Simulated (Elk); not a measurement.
Planning a run of Elk 11.2.3 (patched build) on ZrO2 (Fm-3m). The input:

```
tasks
  0

xctype
  20

rgkmax
  7.0

gmaxvr
  14.0

lmaxo
  7

lorbcnd
  .true.

tshift
  .false.

ngridk
  6 6 6

swidth
  0.0005

maxscl
  80

vkloff
  0.05 0.15 0.25

nempty
  10

sppath
  './'

avec
  0.0000000000 4.7904557259 4.7904557259
  4.7904557259 0.0000000000 4.7904557259
  4.7904557259 4.7904557259 0.0000000000

atoms
  2
  'Zr.in'
  1
  0.0000000000 0.0000000000 0.0000000000
  'O.in'
  2
  0.2500000000 0.2500000000 0.2500000000
  0.7500000000 0.7500000000 0.7500000000
```

The database entry behind the starting cell differs from later determinations by our own check (about 0.5 % short), so it need not match the best structure at ambient conditions.

```sh
OMP_NUM_THREADS=8 elk > log
```

Question: Estimate wall time and host memory on 8 threads of Intel Xeon Platinum 8259CL at 2.50GHz (Skylake/Cascade Lake), shared host.

It took 34 s; on shared hardware allow 17 s to 68 s. Peak host memory was 0.25 GiB.

[Paths, hosts, dates, memory and timing lines, banners, echoed tables and standing remarks are left out of the program output.]

[Logs are printed without paths, hosts, clocks, repeated set-up lines and the standing remarks that a program may print on its own settings, such as how far it seeks lower states.]

[Runs of the session that timed out or met a known fault of the program may be left out.]

[Hosts, paths, dates, database ids (printed as entryN), source tags and the programs' standing remarks are cut or masked in the printed files.]
